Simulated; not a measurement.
# Collinear magnetic orders of GdMn2Si2

Wanted: the moments of GdMn2Si2 and the energy of each order that was tried.

Method: PBE with U = 6 eV on Gd f; plane-wave spin-polarised DFT, collinear, PAW, self-consistent single point; PAW set soft_1.

### 1. Set-up

The structure is tetragonal, space group I4/mmm (No. 139). The conventional cell has a = 3.924 Å, b = 3.924 Å, c = 10.081 Å, α = 90.00°, β = 90.00°, γ = 90.00°. Nearest to Gd lie 8 Si at 3.05 Å and 8 Mn at 3.19 Å. Nearest to Mn lie 4 Si at 2.32 Å and 4 Mn at 2.77 Å and 4 Gd at 3.19 Å. Nearest to Si lie 4 Mn at 2.32 Å and 1 Si at 2.55 Å and 4 Gd at 3.05 Å. Farther neighbours are not listed.

As a file:

```cif
data_structure
_symmetry_space_group_name_H-M 'P 1'
_symmetry_Int_Tables_number 1
_cell_length_a 5.7536
_cell_length_b 5.7536
_cell_length_c 5.7536
_cell_angle_alpha 140.125
_cell_angle_beta 140.125
_cell_angle_gamma 57.664
_cell_volume 77.61
loop_
_atom_site_label
_atom_site_type_symbol
_atom_site_fract_x
_atom_site_fract_y
_atom_site_fract_z
_atom_site_occupancy
Gd1 Gd 0.00000 0.00000 0.00000 1
Mn2 Mn 0.75000 0.25000 0.50000 1
Mn3 Mn 0.25000 0.75000 0.50000 1
Si4 Si 0.62671 0.62671 0.00000 1
Si5 Si 0.37329 0.37329 0.00000 1
```

### 2. Run 1 (ferro +++)

A self-consistent run from these starting moments shows which magnetic state they lead to.

All moments start parallel, the simplest order.

Input file input.yaml:

```yaml
crystal:
  lattice:
    - [-1.961948, 1.961948, 5.040335]
    - [1.961948, -1.961948, 5.040335]
    - [1.961948, 1.961948, -5.040335]
  atoms:
    - { symbol: Gd, position: [0.0, 0.0, 0.0], spin: 7.0 }
    - { symbol: Mn, position: [0.75, 0.25, 0.5], spin: 3.5 }
    - { symbol: Mn, position: [0.25, 0.75, 0.5], spin: 3.5 }
    - { symbol: Si, position: [0.626712, 0.626712, 0.0] }
    - { symbol: Si, position: [0.373288, 0.373288, 0.0] }
magnetization:
  spin_polarized: true
kpoints:
  mp_grid: { grid: [12, 12, 12] }
hamiltonian:
  xc: pbe
  hubbard:
    sites: [{ species: Gd, l: f, u_eff: 6.0 }]
    projectors: ortho-atomic
  pseudopotentials: { kind: paw, paw: { folder: soft_1 } }
scf:
  occupations: { method: fermi_dirac, width: 0.05 }
  lower_state_search: "off"
checkpoint:
  write: ground.run
  compress: false
  write_wavefunctions: false
  write_every: 100000
```

Launch:

```
$ dft run input.yaml --threads 4 --pin off --max-ram 8192MiB --backend cpu --events-out ev --progress --plain --runs-dir out
```

Numbers of over 12 decimals in the logs are rounded to 6 here.

The program printed:

```text
basis.fft_grid_basis auto: the FFT boxes are laid along the combinations [[1, 0, 1], [0, 1, 1], [0, 0, 1]] of the cell's own vectors, 3.924, 3.924 and 5.754 Å long. The dense box has 27×27×40 points. Along the cell's own vectors, as sized, it would have 40×40×40, 2.19 times as many. Of the 16 symmetry operations that the crystal satisfies within crystal.symmetry.tolerance (time reversal apart; of a slab, those that k [...]
Engine: dft, x86_64-unknown-linux-gnu
Pseudopotentials: kind: paw
Pseudopotential: Gd, paw, valence charge 18, recommended cutoff 420 eV (normal), soft_1/Gd.paw
Pseudopotential: Mn, paw, valence charge 15, recommended cutoff 420 eV (normal), soft_1/Mn.paw
Pseudopotential: Si, paw, valence charge 4, recommended cutoff 420 eV (normal), soft_1/Si.paw
Functional definition: PBE
  parameter kappa = 0.804
  parameter beta = 0.066725
  exchange = pbe_x(kappa = kappa, mu = beta*pi^2/3)
  correlation = pbe_c(beta = beta)
Crystal: 5 atoms, lattice volume = 77.606 Å³
Basis set: ecut = 420 eV, 1541 PW (Γ), FFT grids on a1+a3, a2+a3, a3
Bands: 42, of which v1, the nominal top of the filled ones, is band 28 counted from 1 (27 counted from 0)
Symmetry: 16 space group operations
Space group: I4/mmm (ITA 139), of the structure as read, at distance tolerance 4.3e-5 Å
Magnetic group: BNS 139.531 (UNI 1191), of the structure as read, at distance tolerance 4.3e-5 Å
k-points: 163 of 1728
Non-local potential: Gd, projectors of the file, l = 0: 3, l = 1: 2, l = 2: 2, l = 3: 3
Non-local potential: Mn, projectors of the file, l = 0: 3, l = 1: 2, l = 2: 3, l = 3: 1
Non-local potential: Si, projectors of the file, l = 0: 2, l = 1: 2, l = 2: 1
PAW form: soft (Blöchl's): semilocal exchange-correlation on the pseudo side does not see the compensation charge
PAW one-centre angular grid: Gd, 590 points (default); XC on 64 Gauss nodes
PAW one-centre angular grid: Mn, 590 points (default); XC on 64 Gauss nodes
PAW one-centre angular grid: Si, 110 points (default); XC on 64 Gauss nodes
Initial density: superposition of atomic densities (chi_scale 0.1, normalization cell, long waves kept (reshape's long-wave potential 0.00 eV rms))
Starting moments: Σ|m| = 14 μB on 3 of 5 sites
Initial wavefunctions: pseudopotential atomic-orbital guess
Functional: x = pbe(κ = 0.804, μ = 0.219515), c = pbe(β = 0.066725)
SCF iter   1: F=—  HF=-18401.341979 eV  |F-HF|=—  |Δ(HF+E_count)|=         —  Δρ=1.97e-1 (↑1.76e-1 ↓1.97e-1)  dr2=4.16e0  dr2_m=2.36e1  M=11.838 μB ∫|m|=12.268 μB  β_m=0.30  ethr=3.10e-3  ⟨swp⟩=6.8  Hψ=55324  notcnv=0
preconditioner: auto → Kerker (q_TF=auto, 2.584 Å⁻¹)  [metal: Δε(μ)=0.001 eV  Ē_g=10.058 eV  σ=0.050 eV  W_gap=0.01  n_scr=24 (ndim 8)  ℏωp=26.0 eV  f_vac=0.000  D(μ)=4.03/eV (n_scr^D=32)]
spin=Collinear: Kerker preconditioning applied to the charge; magnetization (m = ρ↑ − ρ↓) channel mixes plain (no charge-response kernel on spin).
SCF iter   2: F=—  HF=-18402.573350 eV  |F-HF|=—  |Δ(HF+E_count)|=    1.23e0  Δρ=1.47e-1 (↑1.20e-1 ↓1.47e-1)  dr2=1.69e0  dr2_m=1.26e1  M=11.524 μB ∫|m|=12.024 μB  β_m=0.30  ethr=3.10e-3  ⟨swp⟩=3.3  Hψ=28838  notcnv=0  defer=1006
SCF iter   3: F=—  HF=-18403.589316 eV  |F-HF|=—  |Δ(HF+E_count)|=    1.02e0  Δρ=1.06e-1 (↑9.17e-2 ↓1.06e-1)  dr2=8.67e-1  dr2_m=6.86e0  M=11.238 μB ∫|m|=11.764 μB  β_m=0.30  ethr=3.01e-3  ⟨swp⟩=2.0  Hψ=17476  notcnv=0  defer=1018
SCF iter   4: F=—  HF=-18404.015558 eV  |F-HF|=—  |Δ(HF+E_count)|=   4.26e-1  Δρ=7.53e-2 (↑7.19e-2 ↓7.53e-2)  dr2=1.62e-1  dr2_m=3.84e0  M=11.136 μB ∫|m|=11.666 μB  β_m=0.30  ethr=1.55e-3  ⟨swp⟩=3.1  Hψ=22773  notcnv=0  defer=1027
SCF iter   5: F=—  HF=-18404.295051 eV  |F-HF|=—  |Δ(HF+E_count)|=   2.79e-1  Δρ=5.56e-2 (↑5.56e-2 ↓5.29e-2)  dr2=1.13e-2  dr2_m=2.09e0  M=11.034 μB ∫|m|=11.562 μB  β_m=0.30  ethr=2.89e-4  ⟨swp⟩=2.9  Hψ=21312  notcnv=0  defer=1037
SCF iter   6: F=—  HF=-18404.478578 eV  |F-HF|=—  |Δ(HF+E_count)|=   1.84e-1  Δρ=4.01e-2 (↑4.01e-2 ↓3.88e-2)  dr2=3.92e-3  dr2_m=1.10e0  M=10.930 μB ∫|m|=11.457 μB  β_m=0.30  ethr=2.02e-5  ⟨swp⟩=2.6  Hψ=26417  notcnv=0  defer=1032
SCF iter   7: F=—  HF=-18404.570468 eV  |F-HF|=—  |Δ(HF+E_count)|=   9.19e-2  Δρ=3.05e-2 (↑3.05e-2 ↓2.84e-2)  dr2=5.11e-3  dr2_m=6.15e-1  M=10.841 μB ∫|m|=11.364 μB  β_m=0.30  ethr=7.01e-6  ⟨swp⟩=2.1  Hψ=23646  notcnv=0  defer=1029
SCF iter   8: F=—  HF=-18404.622893 eV  |F-HF|=—  |Δ(HF+E_count)|=   5.24e-2  Δρ=2.23e-2 (↑2.23e-2 ↓2.17e-2)  dr2=6.30e-4  dr2_m=3.44e-1  M=10.768 μB ∫|m|=11.287 μB  β_m=0.30  ethr=7.01e-6  ⟨swp⟩=2.4  Hψ=21680  notcnv=0  defer=1022
Mixer restart at iter 8: flushing history
spin-set hold released at iteration 8 (site moments contracting): the magnetisation degrees of freedom join the quasi-Newton model from the next iteration; the mixer history was flushed
SCF iter   9: F=—  HF=-18404.653975 eV  |F-HF|=—  |Δ(HF+E_count)|=   3.11e-2  Δρ=1.68e-2 (↑1.68e-2 ↓1.66e-2)  dr2=4.37e-4  dr2_m=1.98e-1  M=10.708 μB ∫|m|=11.222 μB  β_m=0.65  ethr=1.12e-6  ⟨swp⟩=2.3  Hψ=24250  notcnv=0  defer=1019
SCF iter  10: F=—  HF=-18404.701490 eV  |F-HF|=—  |Δ(HF+E_count)|=   4.75e-2  Δρ=4.59e-3 (↑4.59e-3 ↓2.02e-3)  dr2=4.39e-3  dr2_m=7.60e-3  M=10.510 μB ∫|m|=10.988 μB  β_m=0.82  ethr=7.81e-7  ⟨swp⟩=3.2  Hψ=32131  notcnv=0  defer=1018
SCF iter  11: F=—  HF=-18404.706430 eV  |F-HF|=—  |Δ(HF+E_count)|=   4.94e-3  Δρ=4.90e-3 (↑1.80e-3 ↓4.90e-3)  dr2=3.76e-2  dr2_m=1.89e-3  M=10.475 μB ∫|m|=10.941 μB  β_m=0.78  ethr=7.81e-7  ⟨swp⟩=3.0  Hψ=28266  notcnv=0  defer=1003  recentre
SCF iter  12: F=—  HF=-18404.703786 eV  |F-HF|=—  |Δ(HF+E_count)|=   2.64e-3  Δρ=1.30e-3 (↑1.30e-3 ↓4.58e-4)  dr2=2.30e-3  dr2_m=1.47e-4  M=10.452 μB ∫|m|=10.900 μB  β_m=0.66  ethr=7.81e-7  ⟨swp⟩=2.8  Hψ=28772  notcnv=0  defer=963
SCF iter  13: F=—  HF=-18404.703498 eV  |F-HF|=—  |Δ(HF+E_count)|=   2.88e-4  Δρ=3.16e-4 (↑3.16e-4 ↓1.64e-4)  dr2=3.78e-5  dr2_m=3.45e-5  M=10.444 μB ∫|m|=10.889 μB  β_m=0.61  ethr=7.81e-7  ⟨swp⟩=2.2  Hψ=23566  notcnv=0  defer=957
SCF iter  14: F=—  HF=-18404.703498 eV  |F-HF|=—  |Δ(HF+E_count)|=   4.65e-7  Δρ=1.00e-4 (↑1.00e-4 ↓8.26e-5)  dr2=7.68e-6  dr2_m=4.04e-6  M=10.443 μB ∫|m|=10.886 μB  β_m=0.80  ethr=6.76e-8  ⟨swp⟩=2.0  Hψ=21597  notcnv=0  defer=952
SCF iter  15: F=—  HF=-18404.703509 eV  |F-HF|=—  |Δ(HF+E_count)|=   1.04e-5  Δρ=5.26e-5 (↑5.26e-5 ↓5.15e-5)  dr2=9.02e-6  dr2_m=1.61e-7  M=10.442 μB ∫|m|=10.884 μB  β_m=0.90  ethr=1.37e-8  ⟨swp⟩=2.0  Hψ=19756  notcnv=0  defer=952
SCF iter  16: F=—  HF=-18404.703508 eV  |F-HF|=—  |Δ(HF+E_count)|=   1.96e-7  Δρ=1.43e-5 (↑1.43e-5 ↓1.36e-5)  dr2=5.83e-7  dr2_m=1.85e-8  M=10.442 μB ∫|m|=10.884 μB  β_m=0.83  ethr=1.37e-8  ⟨swp⟩=1.6  Hψ=13245  notcnv=0  defer=952
SCF iter  17: F=-18404.703508 eV  HF=-18404.703508 eV  |F-HF|=1.65e-9  |Δ(HF+E_count)|=   1.23e-8  Δρ=2.26e-6 (↑1.02e-6 ↓2.26e-6)  dr2=5.49e-9  dr2_m=1.05e-9  M=10.442 μB ∫|m|=10.884 μB  ethr=1.79e-10  ⟨swp⟩=1.8  Hψ=32960  notcnv=0
SCF 1 converged in 17 iterations: F = -18404.703508 eV  dr2 = 5.49e-9
  greatest PAW one-centre occupation: 1.000 electrons in one spin orbital (limit 2), on the Mn atom at site 2 (counted from 0), in its partial waves of l = 1
SCF converged after 17 iterations
Magnetization: 10.4422 μB (33.2211 up, 22.7789 down)
Absolute magnetization: 10.8847 μB (∫|ρ↑−ρ↓|, with the PAW one-centre terms)
Spin contamination: 0.1052 ħ² per cell (⟨S²⟩ above its minimum at these occupations)
Per-site moments (μB) at R_I (Å): [(7.037701, 1.259989), (1.623777, 0.958018), (1.623777, 0.958018), (-0.068691, 0.958018), (-0.068691, 0.958018)]
Free energy (F): -18404.703508 eV
Harris-Foulkes:  -18404.703508 eV  (|F-HF|=1.65e-9)
Internal energy: -18404.683077 eV  (E = F + TS)
E sigma→0 (E₀):  -18404.693293 eV
Entropy (-TS):   -0.020431 eV (-4.086 meV/atom)
Fermi energy:    14.325473 eV
--- Per-component energies (eV) ---
  E_band       = -427.640914
  E_kinetic    = 1088.273583
  E_local      = -7058.575037  (includes V_loc(G=0)·N_el)
  E_nonlocal   = 1404.592467
  E_hartree    = 2840.894714
  E_xc         = -554.614766
  E_vxc        = -601.236584  (∫ρ·V_xc dr)
  E_hubbard    = 0.121922  (on-site DFT+U / exact-exchange correction)
  E_vhub       = -20.836030  (the Hubbard potential's part of the band-sum identity)
  E_paw        = -10182.743156  (= ΣΔE_a)
  E_vpaw       = -921.654253  (= ΣTr[D̂ρ^β])
  E_aug_tail   = 0.000276  (compensation charges beyond the density's cutoff)
  E_ewald      = -5942.633080
  E_smearing   = -0.020431  (= −TS)
  E_closure    = 0.000000  (closes the sum)
  Σ components = -18404.703508   (vs F -18404.703508, Δ=0.00e0)
Occupation matrices written to <dir>
```

Run time: 22 s. Hardware: 4 threads of Intel Xeon Platinum 8488C (Sapphire Rapids), shared host; peak memory 1.1 GiB.

In the SCF lines HF is the Harris–Foulkes energy and dr2 the Hartree energy of the density residual, in eV; the loop may stop once dr2 is under the threshold and the program's other checks hold. Hψ counts applications of the Hamiltonian.

Site moment by atom:

```tsv
atom	site moment (μB)
Gd1	7.04
Mn2	1.62
Mn3	1.62
Si4	-0.07
Si5	-0.07
```

The run ends ferromagnetic, with moments up to 7.04 μB.

### 3. Run 2 (antiferro q=(0,1/2,0) +−−++−)

Wavevectors q are in fractions of the reciprocal vectors of the first cell as typed.

Opposed moments come next; the k mesh has the same density, so that energies compare.

This order needs a doubled cell of 10 atoms.

input.yaml, the sections that differ from step 2:

```yaml
crystal:
  lattice:
    - [-1.961948, 1.961948, 5.040335]
    - [3.923896, -3.923896, 10.08067]
    - [1.961948, 1.961948, -5.040335]
  atoms:
    - { symbol: Gd, position: [0.0, 0.0, 0.0], spin: 7.0 }
    - { symbol: Gd, position: [0.0, 0.5, 0.0], spin: -7.0 }
    - { symbol: Mn, position: [0.75, 0.125, 0.5], spin: -3.5 }
    - { symbol: Mn, position: [0.75, 0.625, 0.5], spin: 3.5 }
    - { symbol: Mn, position: [0.25, 0.375, 0.5], spin: 3.5 }
    - { symbol: Mn, position: [0.25, 0.875, 0.5], spin: -3.5 }
    - { symbol: Si, position: [0.626712, 0.313356, 0.0] }
    - { symbol: Si, position: [0.626712, 0.813356, 0.0] }
    - { symbol: Si, position: [0.373288, 0.186644, 0.0] }
    - { symbol: Si, position: [0.373288, 0.686644, 0.0] }
kpoints:
  mp_grid: { grid: [12, 6, 12] }
# magnetization, hamiltonian, scf, checkpoint: as in step 2
```

The program printed:

```text
[...]
Crystal: 10 atoms, lattice volume = 155.212 Å³
Basis set: ecut = 420 eV, 3065 PW (Γ), FFT grids on a1+a3, a2+2a3, a3
Bands: 84, of which v1, the nominal top of the filled ones, is band 56 counted from 1 (55 counted from 0)
Symmetry: 4 space group operations
[...]
k-points: 242 of 864
[...]
Starting moments: Σ|m| = 28 μB on 6 of 10 sites
Starting magnetic order: antiferromagnet; a translation exchanges its spin sublattices: spin-degenerate at every k-point
[...]
SCF iter   1: F=—  HF=-36803.497939 eV  |F-HF|=—  |Δ(HF+E_count)|=         —  Δρ=1.82e-1 (↑1.82e-1 ↓1.82e-1)  dr2=8.17e0  dr2_m=4.49e1  M=0.000 μB ∫|m|=25.288 μB  β_m=0.30  ethr=3.10e-3  ⟨swp⟩=6.1  Hψ=83206  notcnv=0  defer=303
[...]
SCF iter  18: F=-36809.138911 eV  HF=-36809.138911 eV  |F-HF|=6.19e-9  |Δ(HF+E_count)|=   7.43e-9  Δρ=1.09e-6 (↑1.09e-6 ↓1.09e-6)  dr2=1.02e-8  dr2_m=4.44e-10  M=0.000 μB ∫|m|=22.469 μB  ethr=8.13e-11  ⟨swp⟩=1.7  Hψ=42214  notcnv=0
SCF 1 converged in 18 iterations: F = -36809.138911 eV  dr2 = 1.02e-8
[...]
SCF converged after 18 iterations
an eigenvalue changed by more than its tolerance at an iteration that met the thresholds in force, so the SCF went on 1 time: the last check found none over its tolerance
Magnetization: 0.0000 μB (56.0000 up, 56.0000 down)
Absolute magnetization: 22.4718 μB (∫|ρ↑−ρ↓|, with the PAW one-centre terms)
[...]
Per-site moments (μB) at R_I (Å): [(7.076151, 1.259989), (-7.076151, 1.259989), (-1.759283, 0.958018), (1.759283, 0.958018), (1.759283, 0.958018), (-1.759283, 0.958018), (-0.024331, 0.958018), (0.024331, 0.958018), (0.024331, 0.958018), (-0.024331, 0.958018)]
Free energy (F): -36809.138911 eV
[...]
Internal energy: -36809.067763 eV  (E = F + TS)
E sigma→0 (E₀):  -36809.103337 eV
Entropy (-TS):   -0.071147 eV (-7.115 meV/atom)
Fermi energy:    14.321884 eV
[...]
Occupation matrices written to <dir>
```

It took 80 s on 4 threads; peak memory 4.3 GiB.

Site moment by atom:

```tsv
atom	site moment (μB)
Gd1	7.08
Gd2	-7.08
Mn3	-1.76
Mn4	1.76
Mn5	1.76
Mn6	-1.76
Si7	-0.02
Si8	0.02
Si9	0.02
Si10	-0.02
```

The run ends antiferromagnetic, with moments up to 7.08 μB, 26.8 meV an atom above the first run in free energy.

### 4. Start 3: antiferro q=(1/2,1/2,1/2) +−+−+−

The density is converged from the given moments; the state reached depends on that start.

The cell is doubled to 10 atoms to hold this order.

This run holds the same structure in another cell (a 5.754 → 11.507 Å, b 11.507 → 10.081 Å, c 5.754 → 3.924 Å, α 140.1 → 90.0°, β 140.1 → 70.1°, γ 57.7 → 28.8°).

input.yaml, the sections that differ from step 3:

```yaml
crystal:
  lattice:
    - [-3.923896, 3.923896, 10.08067]
    - [0.0, 0.0, 10.08067]
    - [0.0, 3.923896, 0.0]
  atoms:
    - { symbol: Gd, position: [0.0, 0.0, 0.0], spin: 7.0 }
    - { symbol: Gd, position: [0.5, 0.0, 0.0], spin: -7.0 }
    - { symbol: Mn, position: [0.0, 0.25, 0.5], spin: 3.5 }
    - { symbol: Mn, position: [0.5, 0.25, 0.5], spin: -3.5 }
    - { symbol: Mn, position: [0.5, 0.75, 0.5], spin: 3.5 }
    - { symbol: Mn, position: [0.0, 0.75, 0.5], spin: -3.5 }
    - { symbol: Si, position: [0.0, 0.626712, 0.0] }
    - { symbol: Si, position: [0.5, 0.626712, 0.0] }
    - { symbol: Si, position: [0.0, 0.373288, 0.0] }
    - { symbol: Si, position: [0.5, 0.373288, 0.0] }
kpoints:
  mp_grid: { grid: [6, 12, 12] }
# magnetization, hamiltonian, scf, checkpoint: as in step 3
```

The program printed:

```text
[...]
Crystal: 10 atoms, lattice volume = 155.212 Å³
Basis set: ecut = 420 eV, 3049 PW (Γ)
Bands: 84, of which v1, the nominal top of the filled ones, is band 56 counted from 1 (55 counted from 0)
Symmetry: 8 space group operations
[...]
k-points: 100 of 864 (time reversal used)
[...]
Starting moments: Σ|m| = 28 μB on 6 of 10 sites
[...]
Free energy (F): -36809.491435 eV
[...]
Internal energy: -36809.448771 eV  (E = F + TS)
E sigma→0 (E₀):  -36809.470103 eV
Entropy (-TS):   -0.042664 eV (-4.266 meV/atom)
Fermi energy:    14.332676 eV
[...]
Occupation matrices written to <dir>
[key lines of the parts left out:]
SCF converged after 17 iterations
Magnetization: 0.0000 μB (56.0000 up, 56.0000 down)
```

Run time: 48 s. Hardware: 4 threads; peak memory 2.1 GiB.

Site moment by atom:

```tsv
atom	site moment (μB)
Gd1	7.08
Gd2	-7.08
Mn3	1.73
Mn4	-1.73
Mn5	1.73
Mn6	-1.73
Si7	0.06
Si8	-0.06
Si9	-0.04
Si10	0.04
```

The run ends antiferromagnetic, with moments up to 7.08 μB, 8.44 meV an atom below the first run in free energy.

### 5. Order 4, typed as antiferro q=(0,1/2,0) +−+−−+

This order needs a doubled cell of 10 atoms.

input.yaml, the sections that differ from step 4:

```yaml
crystal:
  lattice:
    - [-1.961948, 1.961948, 5.040335]
    - [3.923896, -3.923896, 10.08067]
    - [1.961948, 1.961948, -5.040335]
  atoms:
    - { symbol: Gd, position: [0.0, 0.0, 0.0], spin: 7.0 }
    - { symbol: Gd, position: [0.0, 0.5, 0.0], spin: -7.0 }
    - { symbol: Mn, position: [0.75, 0.125, 0.5], spin: 3.5 }
    - { symbol: Mn, position: [0.75, 0.625, 0.5], spin: -3.5 }
    - { symbol: Mn, position: [0.25, 0.375, 0.5], spin: -3.5 }
    - { symbol: Mn, position: [0.25, 0.875, 0.5], spin: 3.5 }
    - { symbol: Si, position: [0.626712, 0.313356, 0.0] }
    - { symbol: Si, position: [0.626712, 0.813356, 0.0] }
    - { symbol: Si, position: [0.373288, 0.186644, 0.0] }
    - { symbol: Si, position: [0.373288, 0.686644, 0.0] }
kpoints:
  mp_grid: { grid: [12, 6, 12] }
# magnetization, hamiltonian, scf, checkpoint: as in step 4
```

The program printed:

```text
[...]
Crystal: 10 atoms, lattice volume = 155.212 Å³
Basis set: ecut = 420 eV, 3065 PW (Γ), FFT grids on a1+a3, a2+2a3, a3
Bands: 84, of which v1, the nominal top of the filled ones, is band 56 counted from 1 (55 counted from 0)
Symmetry: 4 space group operations
[...]
k-points: 242 of 864
[...]
Starting moments: Σ|m| = 28 μB on 6 of 10 sites
[...]
Free energy (F): -36809.127513 eV
[...]
Internal energy: -36809.061777 eV  (E = F + TS)
E sigma→0 (E₀):  -36809.094645 eV
Entropy (-TS):   -0.065735 eV (-6.574 meV/atom)
Fermi energy:    14.310135 eV
[...]
Occupation matrices written to <dir>
[key lines of the parts left out:]
SCF converged after 17 iterations
Magnetization: 0.0000 μB (56.0000 up, 56.0000 down)
```

Elapsed: 70 s, on 4 threads; peak memory 4.3 GiB.

The run ends antiferromagnetic, with moments up to 7.07 μB, 28.0 meV an atom above the first run in free energy.

(Part 1 of 2 ends here.)

[Logs and program files are shortened in this print: banners, set-up blocks, solver, clock and traceback lines can be left out without a mark of their own.]

[Logs are printed without paths, hosts, clocks, repeated set-up lines and the standing remarks that a program may print on its own settings, such as how far it seeks lower states.]

[Hosts, paths, dates, database ids (printed as entryN), source tags and the programs' standing remarks are cut or masked in the printed files.]

[Where a cell is said to come from a database of computed structures, the database is the Materials Project.]
